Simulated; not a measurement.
# Angle-resolved view of monolayer GaS, part 2 of 3

Wanted: the bands by layer, the work function or ionisation potential, and valence spectra of monolayer GaS.

DFT, PBEsol, plane-wave PAW, scalar-relativistic; PAW set soft_1.

So far, gap on the k-mesh (eV): step 2 (the crystal that the slab is cut from) 1.46.

## 4. Layer-resolved bands, DOS and potential (continued)

A(k,E), total over k along the path and E. Zero: valence-band maximum.

Ten even steps from '0' (0.0 eV⁻¹) to '9' (5.9 eV⁻¹), each cell a mean:
```
000000000135553233552000034000
222222232221012200004554542222
110111212220001100000000000001
111123343212231243100000001211
002210000130002202222200132100
220000000002220000022345321122
000000000000000000000000000000
000000000000000000000000000000
000000000000000000000000000000
000000000000000000000000000000
000001222223332222220000000000
000220000027983100002200000000
332000004464136553200022222333
222221242320001411356654422212
231005533100000032221222442222
001462121000000012000012223000
012422202222222221222210012310
442000120000000001100000000234
000001100000000000110000000000
000021000000000000012000000000
222100222110000122100210011222
000222000112221100012012211000
```
Columns: k along the path (Å⁻¹) from 0 to 2.76; rows upwards: E (eV) from -6.49 to 5.56.

A(k,E), top over k along the path and E. Zero: valence-band maximum.

Ten even steps from '_' (0.01 eV⁻¹) to '@' (2.82 eV⁻¹), each cell a mean:
```
____________________::------....::--==--..________::--______
..............::::::..______..::________--====--==--........
..______..........::..______....__________________________..
..........::..::--::..::::::....--::..______________..::....
____....____________::______::..__..::::::..____..::..______
....__________________::::::__________....::----::..____....
____________________________________________________________
____________________________________________________________
____________________________________________________________
____________________________________________________________
__________............::::::........::..____________________
______....__________::##@@%%--..________....________________
::::..__________====**==..--**++++--::______............::::
....::::::..::==::--::______..==....--++****++====::::::....
::::..____====----..____________--::::::..::::::==--::::::::
______--++::__::..______________..::________........::______
__..::--......__::::::::::::::::::..::::::..______..::::..__
==--::______..::__________________....________________::--==
__________....______________________....____________________
________::..__________________________..::__________________
::::::..____......________________....____::..______..::::::
______......__________......__________....__..::::....______
```
Columns: k along the path (Å⁻¹) from 0 to 2.76; rows upwards: E (eV) from -6.49 to 5.56.

A(k,E), middle over k along the path and E. Zero: valence-band maximum.

Ten even steps from '_' (0.00 eV⁻¹) to '@' (1.12 eV⁻¹), each cell a mean:
```
....______________::**@@@@@@++====++%%##--______..####......
##%%##**##**++++--==++::__::++==______..**%%%%**##**==##%%##
::::..::::::::::==--..________::______________..________..::
::::::::==%%**##==::__........::**--..______________::==--::
__..**%%++__________::______....__====::::..____..==++--..__
####::________________....::________..**++****##****--==####
____________________________________________________________
____________________________________________________________
____________________________________________________________
____________________________________________________________
________..--====------======------==++==..__________________
____..**==____________::::::__________..==++________________
%%%%++__________....::..__..::......______..++++++++**##%%%%
....................__________..____..::----::::::..::......
--==::____::--::..______________....::..........::----==----
____::++++::__..__________________..________--++++::..______
____..--::--::__..::::::::::::::::..::--++==::____::--..____
--::::________..__________________..__________________::----
____________________________________________________________
________..______________________________..__________________
........__..++%%##++--......::==**%%++..__..__________......
______--====..__..--++##%%##++==......====..__....__________
```
Columns: k along the path (Å⁻¹) from 0 to 2.76; rows upwards: E (eV) from -6.49 to 5.56.

Peaks of A(k,E) at the labelled points: for each region the eleven nearest the zero at most, each over 6 % of that point's highest, and the highest may be left out; weight and spread sum the levels within three half widths or 0.3 eV, so near peaks share levels. Peaks of the spectral function, the first 40 of 81 rows:

| point | weight on | E (eV) | A (1/eV) | weight near the peak | rms spread of levels (eV) |
| --- | --- | --- | --- | --- | --- |
| K | total | -5.83 | 6.352 | 1 | 0 |
| K | total | -4.31 | 6.473 | 1 | 0 |
| K | total | -3.89 | 6.474 | 1 | 0 |
| K | total | -2.27 | 6.233 | 1 | 0 |
| K | total | -1.61 | 6.75 | 2 | 0.09 |
| K | total | -1.43 | 6.782 | 2 | 0.09 |
| K | total | 2.65 | 6.16 | 1 | 0 |
| K | total | 3.95 | 6.359 | 1 | 0 |
| K | total | 4.97 | 6.315 | 1 | 0 |
| K | top | -5.83 | 2.879 | 0.454 | 0 |
| K | top | -4.31 | 2.706 | 0.418 | 0 |
| K | top | -3.89 | 2.953 | 0.457 | 0 |
| K | top | -2.27 | 2.365 | 0.38 | 0 |
| K | top | -1.61 | 2.879 | 0.658 | 0.085 |
| K | top | -1.43 | 1.586 | 0.658 | 0.085 |
| K | top | 2.65 | 1.331 | 0.216 | 0 |
| K | top | 3.95 | 2.197 | 0.346 | 0 |
| K | top | 4.97 | 1.295 | 0.204 | 0 |
| K | middle | -5.83 | 0.584 | 0.091 | 0 |
| K | middle | -4.31 | 1.049 | 0.163 | 0 |
| K | middle | -3.89 | 0.557 | 0.085 | 0 |
| K | middle | -2.27 | 1.487 | 0.238 | 0 |
| K | middle | -1.59 | 0.989 | 0.68 | 0.068 |
| K | middle | -1.43 | 3.604 | 0.68 | 0.068 |
| K | middle | 2.65 | 3.483 | 0.566 | 0 |
| K | middle | 3.95 | 1.943 | 0.305 | 0 |
| K | middle | 4.97 | 3.715 | 0.59 | 0 |
| Γ | total | -6.11 | 6.366 | 1 | 0 |
| Γ | total | -3.33 | 6.184 | 1 | 0 |
| Γ | total | -0.91 | 15.13 | 4 | 0.053 |
| Γ | total | -0.81 | 15.15 | 4 | 0.053 |
| Γ | total | -0.11 | 6.393 | 1 | 0 |
| Γ | total | 2.53 | 6.394 | 1 | 0 |
| Γ | total | 3.51 | 6.388 | 1 | 0 |
| Γ | total | 5.25 | 12.85 | 2 | 0 |
| Γ | top | -6.11 | 1.295 | 0.203 | 0 |
| Γ | top | -3.33 | 2.52 | 0.407 | 0 |
| Γ | top | -0.91 | 7.146 | 1.902 | 0.053 |
| Γ | top | -0.81 | 7.247 | 1.902 | 0.053 |
| Γ | top | -0.11 | 2.354 | 0.366 | 0 |

The DOS has structure finer than the step of the table below, so its rows give means over 0.5 eV, whole bins alone (the curve runs from -16.3 to 6.09 eV). Peaks (eV: height): total -14.11: 40.0, -2.31: 4.94, 5.79: 5.52; S 3p -3.41: 2.54, -2.91: 1.92, -2.31: 3.86, -1.81: 3.88; Ga 4p -3.41: 1.20, 3.09: 1.18, 4.89: 2.54, 5.59: 2.75; S 3s -14.41: 1.31, -11.61: 2.58, -5.91: 0.449; Ga 4s -6.71: 1.20, -5.91: 1.51, -3.41: 0.325, 3.89: 1.42.

DOS against E, zero at the valence-band maximum; means over each step; values in states/eV/cell:

| E (eV) | total | S 3p | Ga 4p | S 3s | Ga 4s | Ga 3d |
| --- | --- | --- | --- | --- | --- | --- |
| -15.5 | 0 | 0 | 0 | 0 | 0 | 0 |
| -15.0 | 0.00473 | 1.6e-5 | 8.2e-5 | 4.5e-4 | 1.5e-5 | 0.00417 |
| -14.5 | 9.87 | 0.0363 | 0.145 | 0.615 | 0.0423 | 9.03 |
| -14.0 | 28.7 | 0.0749 | 0.0646 | 0.161 | 0.0394 | 28.4 |
| -13.5 | 1.65 | 0.00607 | 0.0171 | 0.130 | 0.0692 | 1.43 |
| -13.0 | 1.11 | 0.0207 | 0.185 | 0.558 | 0.190 | 0.157 |
| -12.5 | 1.54 | 0.0321 | 0.302 | 0.815 | 0.180 | 0.209 |
| -12.0 | 2.41 | 0.0362 | 0.464 | 1.44 | 0.161 | 0.306 |
| -11.5 | 2.64 | 0.0176 | 0.473 | 1.74 | 0.0725 | 0.336 |
| -11.0 | 0.0563 | 1.7e-4 | 0.00933 | 0.0389 | 4.0e-4 | 0.00743 |
| -10.5 | 0 | 0 | 0 | 0 | 0 | 0 |
| -10.0 | 0 | 0 | 0 | 0 | 0 | 0 |
| -9.5 | 0 | 0 | 0 | 0 | 0 | 0 |
| -9.0 | 0 | 0 | 0 | 0 | 0 | 0 |
| -8.5 | 0 | 0 | 0 | 0 | 0 | 0 |
| -8.0 | 0 | 0 | 0 | 0 | 0 | 0 |
| -7.5 | 1.3e-4 | 5.4e-5 | 9.5e-6 | 0 | 6.8e-5 | 0 |
| -7.0 | 0.740 | 0.285 | 0.0398 | 0.0143 | 0.392 | 0.00260 |
| -6.5 | 1.45 | 0.517 | 0.0844 | 0.0873 | 0.742 | 0.00685 |
| -6.0 | 2.89 | 1.01 | 0.545 | 0.281 | 1.02 | 0.0107 |
| -5.5 | 0.983 | 0.487 | 0.130 | 0.0554 | 0.298 | 0.00409 |
| -5.0 | 0.484 | 0.255 | 0.0487 | 0.0418 | 0.130 | 0.00280 |
| -4.5 | 0.499 | 0.268 | 0.0544 | 0.0523 | 0.117 | 0.00299 |
| -4.0 | 0.849 | 0.492 | 0.186 | 0.0542 | 0.105 | 0.00422 |
| -3.5 | 3.18 | 1.90 | 0.892 | 0.131 | 0.219 | 0.0118 |
| -3.0 | 2.17 | 1.42 | 0.583 | 0.0545 | 0.0875 | 0.0101 |
| -2.5 | 3.21 | 2.39 | 0.667 | 0.0552 | 0.0627 | 0.0162 |
| -2.0 | 4.39 | 3.59 | 0.615 | 0.0701 | 0.0705 | 0.0226 |
| -1.5 | 2.70 | 2.08 | 0.481 | 0.0353 | 0.0710 | 0.0139 |
| -1.0 | 2.13 | 1.35 | 0.585 | 0.0221 | 0.142 | 0.00980 |
| -0.5 | 1.04 | 0.629 | 0.275 | 0.0128 | 0.101 | 0.00319 |
| 0.0 | 1.28 | 0.912 | 0.225 | 0.00396 | 0.101 | 0.00431 |
| 0.5 | 0.00561 | 0.00414 | 8.8e-4 | 5.1e-6 | 4.0e-4 | 0 |
| 1.0 | 0 | 0 | 0 | 0 | 0 | 0 |
| 1.5 | 0 | 0 | 0 | 0 | 0 | 0 |
| 2.0 | 0.0136 | 0.00329 | 0.00654 | 0.00169 | 8.8e-4 | 4.4e-5 |
| 2.5 | 1.03 | 0.284 | 0.470 | 0.0981 | 0.0957 | 0.00312 |
| 3.0 | 2.60 | 0.786 | 0.951 | 0.169 | 0.489 | 0.00611 |
| 3.5 | 2.49 | 0.757 | 0.573 | 0.149 | 0.847 | 0.00273 |
| 4.0 | 1.78 | 0.549 | 0.275 | 0.0752 | 0.760 | 0.00116 |
| 4.5 | 0.795 | 0.0874 | 0.449 | 0.0672 | 0.0558 | 8.2e-4 |
| 5.0 | 3.67 | 0.565 | 1.94 | 0.230 | 0.180 | 0.00353 |
| 5.5 | 4.11 | 0.655 | 2.19 | 0.165 | 0.193 | 0.00327 |

Sums over each group's atoms; a table of it gives point samples, which can step over narrow peaks. The DOS of the group by E, zero at the valence-band maximum; 7 of 10 lines; values in states/eV:

| E (eV) | layer 1: S 3p | other layers: S 3p | layer 2: Ga 4p | layer 3: Ga 4p | layer 1: S 3s | other layers: S 3s | layer 2: Ga 4s |
| --- | --- | --- | --- | --- | --- | --- | --- |
| -15 | 0 | 0 | 1.7e-6 | 1.7e-6 | 9.6e-6 | 9.6e-6 | 0 |
| -14 | 0.0433 | 0.0433 | 0.0255 | 0.0255 | 0.0455 | 0.0455 | 0.0169 |
| -13 | 0.0102 | 0.0102 | 0.0956 | 0.0956 | 0.285 | 0.285 | 0.0968 |
| -12 | 0.0186 | 0.0186 | 0.227 | 0.227 | 0.697 | 0.697 | 0.0822 |
| -11 | 5.3e-6 | 5.3e-6 | 3.7e-4 | 3.7e-4 | 0.00160 | 0.00160 | 7.5e-6 |
| -10 | 0 | 0 | 0 | 0 | 0 | 0 | 0 |
| -9 | 0 | 0 | 0 | 0 | 0 | 0 | 0 |
| -8 | 0 | 0 | 0 | 0 | 0 | 0 | 0 |
| -7 | 0.115 | 0.115 | 0.0168 | 0.0168 | 0.00506 | 0.00506 | 0.155 |
| -6 | 0.545 | 0.545 | 0.314 | 0.314 | 0.156 | 0.156 | 0.550 |
| -5 | 0.133 | 0.133 | 0.0258 | 0.0258 | 0.0213 | 0.0213 | 0.0679 |
| -4 | 0.259 | 0.259 | 0.108 | 0.108 | 0.0253 | 0.0253 | 0.0498 |
| -3 | 0.670 | 0.670 | 0.268 | 0.268 | 0.0201 | 0.0201 | 0.0339 |
| -2 | 1.75 | 1.75 | 0.300 | 0.300 | 0.0328 | 0.0328 | 0.0348 |
| -1 | 0.668 | 0.668 | 0.276 | 0.276 | 0.0106 | 0.0106 | 0.0671 |
| 0 | 0.580 | 0.580 | 0.135 | 0.135 | 0.00192 | 0.00192 | 0.0622 |
| 1 | 0 | 0 | 0 | 0 | 0 | 0 | 0 |
| 2 | 3.5e-4 | 3.5e-4 | 6.8e-4 | 6.8e-4 | 1.8e-4 | 1.8e-4 | 8.8e-5 |
| 3 | 0.403 | 0.403 | 0.476 | 0.476 | 0.0892 | 0.0892 | 0.252 |
| 4 | 0.300 | 0.300 | 0.107 | 0.107 | 0.0385 | 0.0385 | 0.431 |
| 5 | 0.333 | 0.333 | 1.12 | 1.12 | 0.128 | 0.128 | 0.0937 |

Simulated valence spectra by photon energy, shown to 13 eV, since a deeper line would dwarf them at some energies; the 100 % can be that line's tail at the edge; this run's widths, added to any smearing of the DOS itself: Gaussian 0.6 eV, Lorentzian 0.2 eV plus 0.03 an eV of depth. Intensity against binding energy, zero at the valence-band maximum; values in % of the maximum within 13 eV:

| binding energy (eV) | 21.2 eV | 60 eV | 100 eV | 1486.7 eV | 5414.7 eV |
| --- | --- | --- | --- | --- | --- |
| -1 | 1.97 | 1.98 | 1.36 | 1.10 | 0.995 |
| 0 | 25.1 | 20.2 | 12.3 | 9.09 | 9.88 |
| 1 | 48.4 | 38.0 | 23.0 | 17.4 | 17.9 |
| 2 | 99.5 | 80.0 | 48.1 | 29.7 | 22.9 |
| 3 | 57.8 | 46.9 | 28.1 | 21.9 | 22.6 |
| 4 | 26.2 | 23.8 | 14.2 | 13.5 | 18.1 |
| 5 | 13.0 | 15.0 | 8.94 | 11.0 | 19.3 |
| 6 | 26.0 | 33.1 | 18.7 | 30.1 | 62.1 |
| 7 | 10.2 | 14.5 | 8.91 | 14.0 | 29.5 |
| 8 | 1.37 | 4.30 | 3.62 | 4.05 | 4.56 |
| 9 | 0.621 | 4.88 | 4.48 | 4.69 | 3.91 |
| 10 | 0.386 | 8.12 | 7.24 | 7.95 | 6.89 |
| 11 | - | 28.7 | 20.5 | 28.3 | 34.9 |
| 12 | - | 74.8 | 51.9 | 74.7 | 96.8 |

Maxima picked by a test of local sharpness, so broad peaks and shoulders can be missing; peaks within 0.45 eV of a curve's cut are left out. Valence peaks, by row:

| photon energy (eV) | binding energy (eV) | height (% of the maximum within 13 eV) | main shell | its share (%) |
| --- | --- | --- | --- | --- |
| 21.2 | 5.887 | 26.4 | S 3p | 87.68 |
| 21.2 | 2.037 | 100 | S 3p | 94.11 |
| 60 | 14.09 | 511.8 | Ga 3d | 97.25 |
| 60 | 11.89 | 75.27 | S 3s | 63.63 |
| 60 | 5.937 | 33.28 | S 3p | 55.65 |
| 60 | 3.237 | 47.33 | S 3p | 85.9 |
| 60 | 2.037 | 80.3 | S 3p | 93.88 |
| 100 | 14.09 | 591.8 | Ga 3d | 98.97 |
| 100 | 5.937 | 18.75 | S 3p | 58.99 |
| 100 | 2.037 | 48.26 | S 3p | 93.31 |
| 1487 | 14.09 | 505.6 | Ga 3d | 97.31 |
| 1487 | 11.94 | 74.99 | S 3s | 58.56 |
| 1487 | 5.987 | 30.19 | Ga 4s | 50.13 |
| 1487 | 3.337 | 23.87 | S 3p | 45.41 |
| 1487 | 2.087 | 29.99 | S 3p | 67.96 |
| 5415 | 14.09 | 148 | Ga 3d | 82.76 |
| 5415 | 11.84 | 100 | S 3s | 83.54 |
| 5415 | 6.037 | 62.34 | Ga 4s | 73.29 |
| 5415 | 3.387 | 27.91 | Ga 4s | 39.8 |
| 5415 | 2.137 | 23.29 | S 3p | 36.66 |

The planar mean, electrostatic potential oscillates, so the rows of the table below give means over windows of 0.5 Å about each position, cut where the curve ends. Its maxima inside the range that stand out by 2 % of the span (Å: eV): 8.73: 2.15, 9.90: 2.80, 10.92: 2.15. Its minima: 7.86: -7.74, 9.17: 0.326, 10.48: 0.326, 11.79: -7.74.

From the valence-band maximum. The planar mean, electrostatic potential by z; means over each step:

| z (Å) | planar mean, electrostatic potential (eV) |
| --- | --- |
| 0.0 | 6.22 |
| 0.5 | 6.22 |
| 1.0 | 6.22 |
| 1.5 | 6.22 |
| 2.0 | 6.22 |
| 2.5 | 6.22 |
| 3.0 | 6.22 |
| 3.5 | 6.22 |
| 4.0 | 6.22 |
| 4.5 | 6.22 |
| 5.0 | 6.20 |
| 5.5 | 6.14 |
| 6.0 | 5.83 |
| 6.5 | 4.29 |
| 7.0 | -1.16 |
| 7.5 | -6.30 |
| 8.0 | -5.86 |
| 8.5 | 0.746 |
| 9.0 | 1.08 |
| 9.5 | 1.55 |
| 10.0 | 2.19 |
| 10.5 | 0.741 |
| 11.0 | 1.59 |
| 11.5 | -3.91 |
| 12.0 | -7.00 |
| 12.5 | -3.13 |
| 13.0 | 3.13 |
| 13.5 | 5.60 |
| 14.0 | 6.09 |
| 14.5 | 6.19 |
| 15.0 | 6.22 |
| 15.5 | 6.22 |
| 16.0 | 6.22 |
| 16.5 | 6.22 |
| 17.0 | 6.22 |
| 17.5 | 6.22 |
| 18.0 | 6.22 |
| 18.5 | 6.22 |
| 19.0 | 6.22 |
| 19.5 | 6.22 |

Shapes are the site's partial DOS without matrix elements, which overweights lines from ligand s bands. The intensity by emission energy less the core level's binding energy, zero at the valence-band maximum; read off at these points; 7 of 10 lines; values in % of the unpolarised maximum:

| emission energy less the core level's binding energy (eV) | S K-beta | S K-beta, E along x | S K-beta, E along y | S K-beta, E along z | S L2,3 | Ga K-beta valence | Ga K-beta valence, E along x |
| --- | --- | --- | --- | --- | --- | --- | --- |
| -16.00 | 0.399 | 0.389 | 0.389 | 0.417 | 2.02 | 7.05 | 7.59 |
| -15.50 | 0.543 | 0.512 | 0.512 | 0.606 | 3.98 | 9.44 | 10.2 |
| -15.00 | 0.865 | 0.784 | 0.784 | 1.03 | 11.4 | 12.8 | 13.9 |
| -14.50 | 1.38 | 1.28 | 1.28 | 1.58 | 24.4 | 16.9 | 18.3 |
| -14.00 | 1.62 | 1.61 | 1.61 | 1.65 | 24.0 | 21.2 | 22.8 |
| -13.50 | 1.44 | 1.48 | 1.48 | 1.38 | 25.3 | 26.6 | 28.5 |
| -13.00 | 1.39 | 1.45 | 1.45 | 1.27 | 43.3 | 33.6 | 36.5 |
| -12.50 | 1.50 | 1.62 | 1.62 | 1.27 | 68.0 | 40.2 | 45.3 |
| -12.00 | 1.51 | 1.64 | 1.64 | 1.24 | 95.7 | 43.0 | 50.2 |
| -11.50 | 1.31 | 1.41 | 1.41 | 1.10 | 86.8 | 39.2 | 46.9 |
| -11.00 | 1.09 | 1.18 | 1.18 | 0.914 | 36.3 | 30.7 | 36.7 |
| -10.50 | 1.05 | 1.15 | 1.15 | 0.843 | 10.3 | 22.4 | 26.1 |
| -10.00 | 1.14 | 1.28 | 1.28 | 0.882 | 4.32 | 16.9 | 18.7 |
| -9.50 | 1.35 | 1.54 | 1.54 | 0.985 | 2.54 | 14.0 | 14.6 |
| -9.00 | 1.70 | 1.98 | 1.98 | 1.15 | 1.75 | 13.0 | 12.5 |
| -8.50 | 2.30 | 2.76 | 2.76 | 1.39 | 1.34 | 13.4 | 11.9 |
| -8.00 | 3.55 | 4.44 | 4.44 | 1.78 | 1.17 | 15.4 | 12.6 |
| -7.50 | 6.70 | 8.80 | 8.80 | 2.51 | 1.43 | 19.4 | 14.6 |
| -7.00 | 13.2 | 17.8 | 17.8 | 4.19 | 3.41 | 25.9 | 17.8 |
| -6.50 | 20.7 | 27.2 | 27.2 | 7.83 | 8.87 | 34.2 | 21.5 |
| -6.00 | 25.5 | 32.6 | 32.6 | 11.3 | 13.8 | 41.1 | 25.2 |
| -5.50 | 23.7 | 30.3 | 30.3 | 10.4 | 9.01 | 44.0 | 29.5 |
| -5.00 | 20.2 | 25.4 | 25.4 | 9.91 | 4.96 | 46.6 | 36.5 |
| -4.50 | 23.0 | 27.0 | 27.0 | 14.9 | 4.49 | 54.9 | 48.8 |
| -4.00 | 35.6 | 38.1 | 38.1 | 30.5 | 5.66 | 70.0 | 66.2 |
| -3.50 | 54.4 | 53.7 | 53.7 | 55.8 | 8.01 | 86.5 | 83.6 |
| -3.00 | 69.0 | 65.8 | 65.8 | 75.4 | 6.27 | 97.0 | 95.2 |
| -2.50 | 88.3 | 79.9 | 79.9 | 105 | 4.95 | 100.0 | 99.0 |
| -2.11 | 99.6 | 86.2 | 86.2 | 127 | 5.22 | 98.3 | 95.0 |
| -2.00 | 99.8 | 85.9 | 85.9 | 128 | 5.16 | 97.2 | 92.6 |
| -1.50 | 83.6 | 74.7 | 74.7 | 101 | 3.62 | 90.0 | 76.3 |
| -1.00 | 58.3 | 52.5 | 52.5 | 69.9 | 2.09 | 78.7 | 56.1 |
| -0.50 | 40.5 | 27.9 | 27.9 | 65.6 | 1.28 | 63.4 | 38.3 |
| 0.00 | 28.0 | 13.4 | 13.4 | 57.2 | 0.603 | 46.9 | 25.6 |
| 0.50 | 14.2 | 6.80 | 6.80 | 28.9 | 0.223 | 32.3 | 17.6 |
| 1.00 | 6.45 | 3.96 | 3.96 | 11.4 | 0.142 | 21.9 | 12.7 |

Window up to 6.1 eV. Shell moments, by row:

| element | shell | occupied states an atom | centre of occupied part (eV) | rms width of occupied part (eV) | centre up to the window's top (eV) | rms width up to the window's top (eV) |
| --- | --- | --- | --- | --- | --- | --- |
| S | 3s | 1.616 | -11.19 | 3.05 | -9.051 | 6.052 |
| S | 3p | 4.452 | -2.823 | 2.049 | -1.474 | 3.369 |
| Ga | 4s | 1.104 | -6.37 | 3.394 | -2.446 | 5.675 |
| Ga | 4p | 1.768 | -5.057 | 4.335 | 0.2623 | 5.767 |
| Ga | 3d | 9.991 | -14.01 | 0.732 | -14 | 0.8491 |

The run (SCF, states at listed k-points and DOS, PBEsol, GaS, 4 atoms, k-mesh 12×12×1, cutoff 420 eV) took 10 s on 4 threads of Arm Neoverse V1, shared host.

[end of part 2 of 3]

[Logs are printed without paths, hosts, clocks, repeated set-up lines and the standing remarks that a program may print on its own settings, such as how far it seeks lower states.]

[Hosts, paths, dates, database ids (printed as entryN), source tags and the programs' standing remarks are cut or masked in the printed files.]

[Maps of the electrostatic potential energy from the program leave out the sawtooth potential of an applied field or a dipole correction, so their vacuum need not be flat; work functions include it.]
